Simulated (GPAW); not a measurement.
# SnO (Romarchite): optical spectrum from first principles

Aim: the dielectric function of SnO (Romarchite), and the optical constants that follow from it.

Calculated with GPAW 26.7.0; DFT, PBE, plane-wave PAW (GPAW data sets), scalar-relativistic, RPA, optical limit.

## Step 1: The structure

The structure is tetragonal, space group P4/nmm (No. 129). Conventional cell: a = 3.799 Å, b = 3.799 Å, c = 4.841 Å, α = 90.00°, β = 90.00°, γ = 90.00°. Nearest to Sn lie 4 O at 2.22 Å. O has 4 Sn at 2.22 Å nearest. Farther neighbours and most contacts between anions are not listed.

As a file:

```cif
data_structure
_symmetry_space_group_name_H-M 'P4/nmm:1'
_symmetry_Int_Tables_number 129
_cell_length_a 3.7986
_cell_length_b 3.7986
_cell_length_c 4.8408
_cell_angle_alpha 90.000
_cell_angle_beta 90.000
_cell_angle_gamma 90.000
_cell_volume 69.85
loop_
_atom_site_label
_atom_site_type_symbol
_atom_site_symmetry_multiplicity
_atom_site_Wyckoff_symbol
_atom_site_fract_x
_atom_site_fract_y
_atom_site_fract_z
_atom_site_occupancy
Sn1 Sn 2 c 0.00000 0.50000 0.76310 1
O1 O 2 a 0.50000 0.50000 0.00000 1
```

## Step 2: Bands for the response

At the fixed density, many empty bands are solved on the mesh of the response, since the spectrum sums over them.

This step: DFT, PBE, plane-wave PAW (GPAW data sets), scalar-relativistic, bands at fixed density (GPAW 26.7.0).

Input file nscf.py:

```python
from ase.dft.bandgap import bandgap
from gpaw import GPAW, FermiDirac

calc = GPAW('gs.gpw').fixed_density(kpts={'size': (8, 8, 6), 'gamma': True}, nbands=59, convergence={'bands': 53},
                                    occupations=FermiDirac(0.05), txt='nscf.txt')
print('gap (eV)', bandgap(calc, output=None)[0])
print('direct gap (eV)', bandgap(calc, direct=True, output=None)[0])
print('top band over the Fermi level (eV)', min(calc.get_eigenvalues(kpt=k)[52] for k in range(len(calc.get_ibz_k_points()))) - calc.get_fermi_level())
calc.write('full.gpw', mode='all')
```

Launch:

```sh
$ OMP_NUM_THREADS=1 python nscf.py
```

Numbers of over 12 decimals in the logs are rounded to 6 here.

What it wrote:

```text
Diagonalizing LCAO Hamiltonian
Converting LCAO to pw mode
convergence criteria:
- Maximum integral of absolute [eigenst]ate change: 4e-08 eV^2 / valence electron
maximum number of iterations: 150

SCF iterations
|iter     |      energy | eigst |  dens |
|iter:   1||             | +3.38 |       |
|iter:   2||             | +2.10 |       |
|iter:   3||             | +1.02 |       |
|iter:   4||             | -0.16 |       |
|iter:   5||             | -1.00 |       |
|iter:   6||             | -1.95 |       |
|iter:   7||             | -2.70 |       |
|iter:   8||             | -3.63 |       |
|iter:   9||             | -4.34 |       |
|iter:  10||             | -5.21 |       |
|iter:  11||             | -5.91 |       |
|iter:  12||             | -6.75 |       |
|iter:  13||             | -7.25 |       |
|iter:  14||             | -7.76c|       |
SCF steps: 14
  __  _  _
 | _ |_)|_||  |
 |__||  | ||/\| - 26.7.0

Versions:
  Python: 3.12.14
  ASE:    3.29.0
  Numpy:  2.5.5
  Scipy:  1.18.1
  Libxc:  7.0.0

Input parameters:
  mode=PW(ecut=500.0),
  convergence={'bands': 53},
  gpts=array([20, 20, 25]),
  kpts=MonkhorstPack(size=(8, 8, 6), gamma=True),
  maxiter=150,
  nbands=59,
  occupations=Occupations(name='fermi-dirac', width=0.05, fixmagmom=False),
  parallel={},
  xc=XC(name='PBE')

--- standard output ---
gap (eV) 0.054813
direct gap (eV) 1.969511
top band over the Fermi level (eV) 26.034079
```

It took 1.9 min on 1 thread of Arm Neoverse V1, shared host; peak memory 0.28 GiB.

## Step 3: Dielectric function, RPA

Local fields let the induced charge screen the field inside the cell, which as a rule lowers ε, most along directions where the density is uneven.

This step: DFT, PBE, plane-wave PAW (GPAW data sets), scalar-relativistic, RPA, optical limit (GPAW 26.7.0).

Input file df.py:

```python
from gpaw.response.df import DielectricFunction

df = DielectricFunction('full.gpw', frequencies={'type': 'nonlinear', 'domega0': 0.03, 'omega2': 8},
                        ecut=50,
                        eta=0.15,
                        nbands=53,
                        rate=0.05,
                        txt='df.txt')
for direction in ['x', 'z']:
    df.get_dielectric_function(xc='RPA', direction=direction, filename=f'df_{direction}.csv')
```

Launch:

```sh
$ OMP_NUM_THREADS=1 python df.py
```

What it wrote:

```text
Using integrator: PointIntegrator
NonLinearFrequencyDescriptor(from 0.000 to 53.065 eV, 473 points)
Nonperiodic BCs:  [False False False]
Using integrator: PointIntegrator
NonLinearFrequencyDescriptor(from 0.000 to 53.065 eV, 473 points)
Nonperiodic BCs:  [False False False]
Using integrator: PointIntegrator

Calculating chi0 body with:
    Ground state adapter containing:
    Number of spins: 1
    Number of kpoints: 384
    Number of irreducible kpoints: 60
    Number of completely occupied states: 19
    Number of partially occupied states: 22

    Linear response parametrization:
    q_c: [0.0, 0.0, 0.0]
    Number of frequency points: 473
    Planewave cutoff: 50.0
    Number of bands: 53
    Number of planewaves: 57
    Broadening (eta): 0.15

Integrating chi0 body.

Symmetries of q_c:
    Direct symmetries (Uq -> q): 8
    Indirect symmetries (TUq -> q): 8
In total 16 allowed symmetries.

60 groups of equivalent kpoints. 84.375% reduction.

Integral kind: spectral function

Calculating chi0 optical extensions with:
    Ground state adapter containing:
    Number of spins: 1
    Number of kpoints: 384
    Number of irreducible kpoints: 60
    Number of completely occupied states: 19
    Number of partially occupied states: 22

    Linear response parametrization:
    Number of frequency points: 473
    Planewave cutoff: 50.0
    Number of bands: 53
    Number of planewaves: 57
    Broadening (eta): 0.15
Integrating chi0 head and wings.

Symmetries of q_c:
    Direct symmetries (Uq -> q): 8
    Indirect symmetries (TUq -> q): 8
In total 16 allowed symmetries.

60 groups of equivalent kpoints. 84.375% reduction.

Integral kind: spectral function wings

Calculating drude chi0 with:
    Number of frequency points:473
    Plasma frequency decay rate: 0.05 eV

    Ground state adapter containing:
    Number of spins: 1
    Number of kpoints: 384
    Number of irreducible kpoints: 60
    Number of completely occupied states: 19
    Number of partially occupied states: 22

Symmetries of q_c:
    Direct symmetries (Uq -> q): 8
    Indirect symmetries (TUq -> q): 8
In total 16 allowed symmetries.

60 groups of equivalent kpoints. 84.375% reduction.

Integral kind: intraband
Plasma frequency:
[[0.31-0.j 0.  +0.j 0.  -0.j]
 [0.  +0.j 0.31-0.j 0.  +0.j]
 [0.  -0.j 0.  +0.j 0.27+0.j]]
```

Elapsed: 19 s, on 1 thread; peak memory 0.29 GiB.

Some rows of df_x.csv (energy; Re and Im without local fields; Re and Im with them):

```text
0.000000, 46.187346, -0.000000, 45.223590, -0.000000
0.429336, 8.325351, 0.192194, 7.340293, 0.176745
0.878195, 9.065115, 0.195938, 8.004664, 0.158528
1.347938, 9.962020, 0.391660, 8.728460, 0.308911
1.840057, 11.905377, 1.362882, 10.250210, 1.066529
2.356191, 13.294979, 3.565404, 11.165369, 2.651553
2.898142, 12.960506, 13.164452, 11.979142, 9.119313
3.467895, 2.357557, 9.210154, 3.365785, 8.099396
4.067647, 4.058335, 9.874158, 5.378549, 7.954948
4.699832, 0.185399, 7.903657, 1.399180, 8.152080
5.367152, -0.102736, 5.113560, 0.103492, 5.511715
6.072622, -0.640495, 3.534245, -0.741552, 3.724806
6.819608, 0.664505, 3.563828, 0.486658, 3.500569
7.611886, 0.830578, 3.775573, 0.636574, 3.437500
8.453705, -0.136278, 4.032546, 0.173721, 3.520526
9.349861, -0.546844, 2.724757, -0.307870, 2.610616
10.305790, -0.441543, 2.580991, -0.098091, 2.439581
11.327680, -0.835321, 1.907307, -0.523894, 2.014188
12.422601, -0.105877, 1.153993, -0.042063, 1.181584
13.598673, 0.274155, 0.869917, 0.280282, 0.829256
```

The Im ε has structure finer than the step of the table below, so its rows give means over 0.5 eV, whole bins alone (the curve runs from 0.305 to 14.0 eV). Peaks (eV: height): E ∥ x 3.14: 12.4, 4.52: 9.23; E ∥ z 4.79: 13.2, 6.93: 5.76.

Sum at mesh points, not converged in k. Im ε against photon energy; means over each step:

| photon energy (eV) | E ∥ x | E ∥ z |
| --- | --- | --- |
| 1.0 | 0.190 | 0.129 |
| 1.5 | 0.441 | 0.274 |
| 2.0 | 1.79 | 0.959 |
| 2.5 | 4.19 | 2.57 |
| 3.0 | 10.4 | 4.47 |
| 3.5 | 8.17 | 5.29 |
| 4.0 | 7.40 | 8.03 |
| 4.5 | 8.80 | 11.3 |
| 5.0 | 7.47 | 10.2 |
| 5.5 | 5.78 | 6.37 |
| 6.0 | 4.09 | 4.72 |
| 6.5 | 3.44 | 4.66 |
| 7.0 | 3.32 | 5.31 |
| 7.5 | 3.27 | 3.27 |
| 8.0 | 3.26 | 2.07 |
| 8.5 | 3.41 | 1.99 |
| 9.0 | 2.95 | 1.88 |
| 9.5 | 2.45 | 1.70 |
| 10.0 | 2.38 | 1.55 |
| 10.5 | 2.33 | 1.56 |
| 11.0 | 2.21 | 1.37 |
| 11.5 | 1.81 | 1.57 |
| 12.0 | 1.24 | 1.09 |
| 12.5 | 1.19 | 1.01 |
| 13.0 | 0.895 | 0.882 |
| 13.5 | 0.838 | 0.624 |

Values under 1 per cm are given as 1; sum at mesh points, not converged in k. Absorption coefficient against photon energy:

| photon energy (eV) | E ∥ x (1/cm) | E ∥ z (1/cm) |
| --- | --- | --- |
| 0.5 | 1355 | 1085 |
| 1.0 | 3273 | 2393 |
| 1.5 | 10270 | 7055 |
| 2.0 | 55050 | 37251 |
| 2.5 | 1.3e5 | 1.1e5 |
| 3.0 | 4.6e5 | 2.6e5 |
| 3.5 | 5.7e5 | 3.0e5 |
| 4.0 | 5.6e5 | 5.3e5 |
| 4.5 | 8.5e5 | 8.5e5 |
| 5.0 | 9.8e5 | 1.2e6 |
| 5.5 | 9.4e5 | 9.6e5 |
| 6.0 | 9.6e5 | 1.0e6 |
| 6.5 | 8.2e5 | 1.0e6 |
| 7.0 | 8.7e5 | 1.3e6 |
| 7.5 | 8.7e5 | 1.4e6 |
| 8.0 | 9.4e5 | 1.0e6 |
| 8.5 | 1.1e6 | 1.0e6 |
| 9.0 | 1.1e6 | 9.4e5 |
| 9.5 | 1.1e6 | 9.7e5 |
| 10.0 | 1.1e6 | 9.1e5 |
| 10.5 | 1.2e6 | 1.0e6 |
| 11.0 | 1.2e6 | 8.8e5 |
| 11.5 | 1.3e6 | 1.1e6 |
| 12.0 | 1.1e6 | 9.4e5 |
| 12.5 | 1.0e6 | 8.6e5 |
| 13.0 | 9.0e5 | 8.9e5 |
| 13.5 | 7.6e5 | 6.3e5 |

Sum at mesh points, not converged in k. The Im ε, E ∥ x by photon energy; read off at these points:

| photon energy (eV) | without local fields | with local fields |
| --- | --- | --- |
| 0.50 | 0.165 | 0.146 |
| 1.00 | 0.230 | 0.185 |
| 1.50 | 0.519 | 0.407 |
| 2.00 | 2.27 | 1.77 |
| 2.50 | 5.25 | 3.71 |
| 3.00 | 15.3 | 11.0 |
| 3.14 | 15.4 | 12.4 |
| 3.50 | 8.99 | 7.89 |
| 4.00 | 9.46 | 7.49 |
| 4.16 | 10.2 | 8.48 |
| 4.50 | 9.03 | 9.20 |
| 5.00 | 7.06 | 7.80 |
| 5.50 | 5.65 | 6.00 |
| 6.00 | 3.85 | 4.07 |
| 6.50 | 3.51 | 3.58 |
| 7.00 | 3.38 | 3.32 |
| 7.50 | 3.59 | 3.28 |
| 8.00 | 3.81 | 3.27 |
| 8.50 | 3.94 | 3.46 |
| 9.00 | 3.16 | 2.95 |
| 9.50 | 2.51 | 2.39 |
| 10.00 | 2.59 | 2.37 |
| 10.50 | 2.43 | 2.32 |
| 11.00 | 2.33 | 2.27 |
| 11.50 | 1.66 | 1.85 |
| 12.00 | 1.13 | 1.22 |
| 12.50 | 1.22 | 1.26 |
| 13.00 | 0.804 | 0.833 |
| 13.50 | 0.854 | 0.821 |

Sum at mesh points, not converged in k. Loss function −Im 1/ε at q → 0 against energy loss; read off at these points:

| energy loss (eV) | E ∥ x | E ∥ z |
| --- | --- | --- |
| 0.500 | 0.00261 | 0.00255 |
| 0.750 | 0.00226 | 0.00210 |
| 1.000 | 0.00277 | 0.00253 |
| 1.250 | 0.00361 | 0.00326 |
| 1.500 | 0.00493 | 0.00438 |
| 1.750 | 0.00779 | 0.00668 |
| 2.000 | 0.0154 | 0.0142 |
| 2.250 | 0.0227 | 0.0157 |
| 2.500 | 0.0218 | 0.0297 |
| 2.750 | 0.0346 | 0.0333 |
| 3.000 | 0.0463 | 0.0577 |
| 3.250 | 0.0753 | 0.0444 |
| 3.500 | 0.107 | 0.0463 |
| 3.750 | 0.109 | 0.0524 |
| 4.000 | 0.0862 | 0.0652 |
| 4.250 | 0.0914 | 0.0632 |
| 4.500 | 0.100 | 0.0661 |
| 4.750 | 0.120 | 0.0729 |
| 5.000 | 0.128 | 0.102 |
| 5.250 | 0.167 | 0.130 |
| 5.500 | 0.166 | 0.164 |
| 5.750 | 0.185 | 0.146 |
| 6.000 | 0.235 | 0.210 |
| 6.250 | 0.311 | 0.247 |
| 6.500 | 0.274 | 0.210 |
| 6.750 | 0.287 | 0.191 |
| 7.000 | 0.299 | 0.169 |
| 7.250 | 0.309 | 0.187 |
| 7.500 | 0.289 | 0.196 |
| 7.750 | 0.304 | 0.305 |
| 8.000 | 0.293 | 0.414 |
| 8.250 | 0.281 | 0.429 |
| 8.500 | 0.288 | 0.446 |
| 8.750 | 0.318 | 0.531 |
| 9.000 | 0.338 | 0.523 |
| 9.250 | 0.358 | 0.512 |
| 9.500 | 0.415 | 0.574 |
| 9.750 | 0.437 | 0.610 |
| 10.000 | 0.422 | 0.672 |
| 10.250 | 0.405 | 0.609 |
| 10.500 | 0.429 | 0.618 |
| 10.750 | 0.443 | 0.739 |
| 11.000 | 0.437 | 0.745 |
| 11.250 | 0.454 | 0.646 |
| 11.500 | 0.481 | 0.611 |
| 11.750 | 0.576 | 0.686 |
| 12.000 | 0.740 | 0.971 |
| 12.250 | 0.869 | 0.975 |
| 12.342 | 0.892 | 0.994 |
| 12.500 | 0.792 | 0.984 |
| 12.750 | 0.859 | 0.977 |
| 13.000 | 1.18 | 1.12 |
| 13.084 | 1.25 | 1.21 |
| 13.250 | 1.13 | 1.43 |
| 13.339 | 1.15 | 1.47 |
| 13.500 | 1.13 | 1.39 |
| 13.750 | 1.01 | 1.13 |

The reflectivity at normal incidence has structure finer than the step of the table below, so its rows give means over 0.25 eV, whole bins alone (the curve runs from 0.305 to 14.0 eV). Peaks (eV: height): E ∥ x 3.139: 40.0, 5.077: 38.0, 5.715: 36.5, 9.284: 25.6, 11.787: 30.3, 12.833: 23.2; E ∥ z 4.887: 46.2, 5.867: 40.9, 7.554: 48.4, 11.866: 25.0.

Sum at mesh points, not converged in k. The reflectivity at normal incidence by photon energy; means over each step:

| photon energy (eV) | E ∥ x (%) | E ∥ z (%) |
| --- | --- | --- |
| 0.50 | 21.6 | 19.2 |
| 0.75 | 22.5 | 19.9 |
| 1.00 | 23.2 | 20.5 |
| 1.25 | 24.1 | 21.2 |
| 1.50 | 25.2 | 22.0 |
| 1.75 | 26.9 | 23.3 |
| 2.00 | 28.5 | 24.4 |
| 2.25 | 29.5 | 25.9 |
| 2.50 | 32.4 | 26.9 |
| 2.75 | 35.4 | 28.6 |
| 3.00 | 38.7 | 27.5 |
| 3.25 | 38.6 | 26.8 |
| 3.50 | 32.6 | 29.9 |
| 3.75 | 27.6 | 32.2 |
| 4.00 | 30.8 | 32.9 |
| 4.25 | 34.0 | 34.5 |
| 4.50 | 36.0 | 38.8 |
| 4.75 | 35.9 | 43.5 |
| 5.00 | 37.3 | 44.8 |
| 5.25 | 35.2 | 42.1 |
| 5.50 | 33.1 | 34.5 |
| 5.75 | 35.9 | 39.4 |
| 6.00 | 33.2 | 36.8 |
| 6.25 | 25.6 | 27.1 |
| 6.50 | 23.4 | 29.2 |
| 6.75 | 23.4 | 30.2 |
| 7.00 | 23.1 | 37.8 |
| 7.25 | 20.9 | 41.9 |
| 7.50 | 20.9 | 46.8 |
| 7.75 | 21.7 | 42.6 |
| 8.00 | 21.0 | 33.1 |
| 8.25 | 22.5 | 29.4 |
| 8.50 | 25.0 | 28.6 |
| 8.75 | 25.3 | 25.6 |
| 9.00 | 24.9 | 22.8 |
| 9.25 | 25.4 | 24.2 |
| 9.50 | 23.9 | 23.4 |
| 9.75 | 21.1 | 21.1 |
| 10.00 | 21.2 | 19.8 |
| 10.25 | 21.9 | 17.7 |
| 10.50 | 22.7 | 20.8 |
| 10.75 | 23.1 | 18.8 |
| 11.00 | 23.8 | 15.9 |
| 11.25 | 26.8 | 15.5 |
| 11.50 | 29.1 | 19.0 |
| 11.75 | 30.0 | 24.0 |
| 12.00 | 26.6 | 21.7 |
| 12.25 | 22.0 | 16.9 |
| 12.50 | 19.5 | 15.6 |
| 12.75 | 22.6 | 16.1 |
| 13.00 | 19.8 | 17.5 |
| 13.25 | 14.2 | 15.5 |
| 13.50 | 11.6 | 10.6 |
| 13.75 | 9.74 | 6.76 |

From ε follow the optical constants at some laser and lamp lines:

| wavelength (nm) | n x | k x | R (%) x | 1/α x | n z | k z | R (%) z | 1/α z |
| --- | --- | --- | --- | --- | --- | --- | --- | --- |
| 1550 | 2.81 | 0.026 | 22.6 | 4.8 µm | 2.62 | 0.019 | 20.0 | 6.4 µm |
| 1064 | 2.90 | 0.040 | 23.7 | 2.1 µm | 2.68 | 0.029 | 20.9 | 2.9 µm |
| 800 | 3.04 | 0.074 | 25.5 | 856 nm | 2.78 | 0.051 | 22.2 | 1.3 µm |
| 633 | 3.25 | 0.249 | 28.3 | 202 nm | 2.95 | 0.162 | 24.4 | 311 nm |
| 450 | 3.65 | 0.973 | 35.3 | 37 nm | 3.20 | 0.589 | 28.8 | 61 nm |
| 405 | 3.52 | 1.708 | 39.7 | 19 nm | 2.86 | 0.777 | 26.3 | 41 nm |
| 308 | 2.73 | 1.403 | 31.3 | 17 nm | 3.05 | 1.326 | 32.8 | 18 nm |

In reflection the computed colour is grey: x = 0.298, y = 0.313, luminous reflectivity 28 %.

## Step 4: Results

What this shows: At this level (PBE, RPA) SnO is a semimetal or has a tiny gap, with few carriers whose number hangs on mesh and smearing,. The mesh is too coarse to trust the carriers' weight, the reflectivity or the colour to better than tens of per cent. In reflection the computed colour is grey: x = 0.298, y = 0.313, luminous reflectivity 28 %. The carriers' damping of 0.05 eV is typed, not computed; it shapes the response at the lowest energies. Spin-orbit coupling is left out although heavy atoms are present. The gap is so small that the smearing puts carriers across it; at a true gap they would be absent, and excitons are missing too. In this version of GPAW the matrix elements of the optical limit are incomplete, which can lower ε − 1 by up to a tenth where first-row anions or d states rule, and shift it by more in d metals. GPAW's carrier term has the form −ωp²/(ω + i·rate)², which damps like twice the rate and fails at low energy, so the curves leave the lowest energies out. The sum runs over mesh points 0.22 Å⁻¹ apart with no interpolation, so peaks are partly noise of the mesh, and the Drude plasma energy, a sum over the Fermi surface, isn't converged.

[Machine, clock and banner lines and Python warnings are left out of the logs.]

[Logs are printed without paths, hosts, clocks, repeated set-up lines and the standing remarks that a program may print on its own settings, such as how far it seeks lower states.]

[Hosts, paths, dates, database ids (printed as entryN), source tags and the programs' standing remarks are cut or masked in the printed files.]
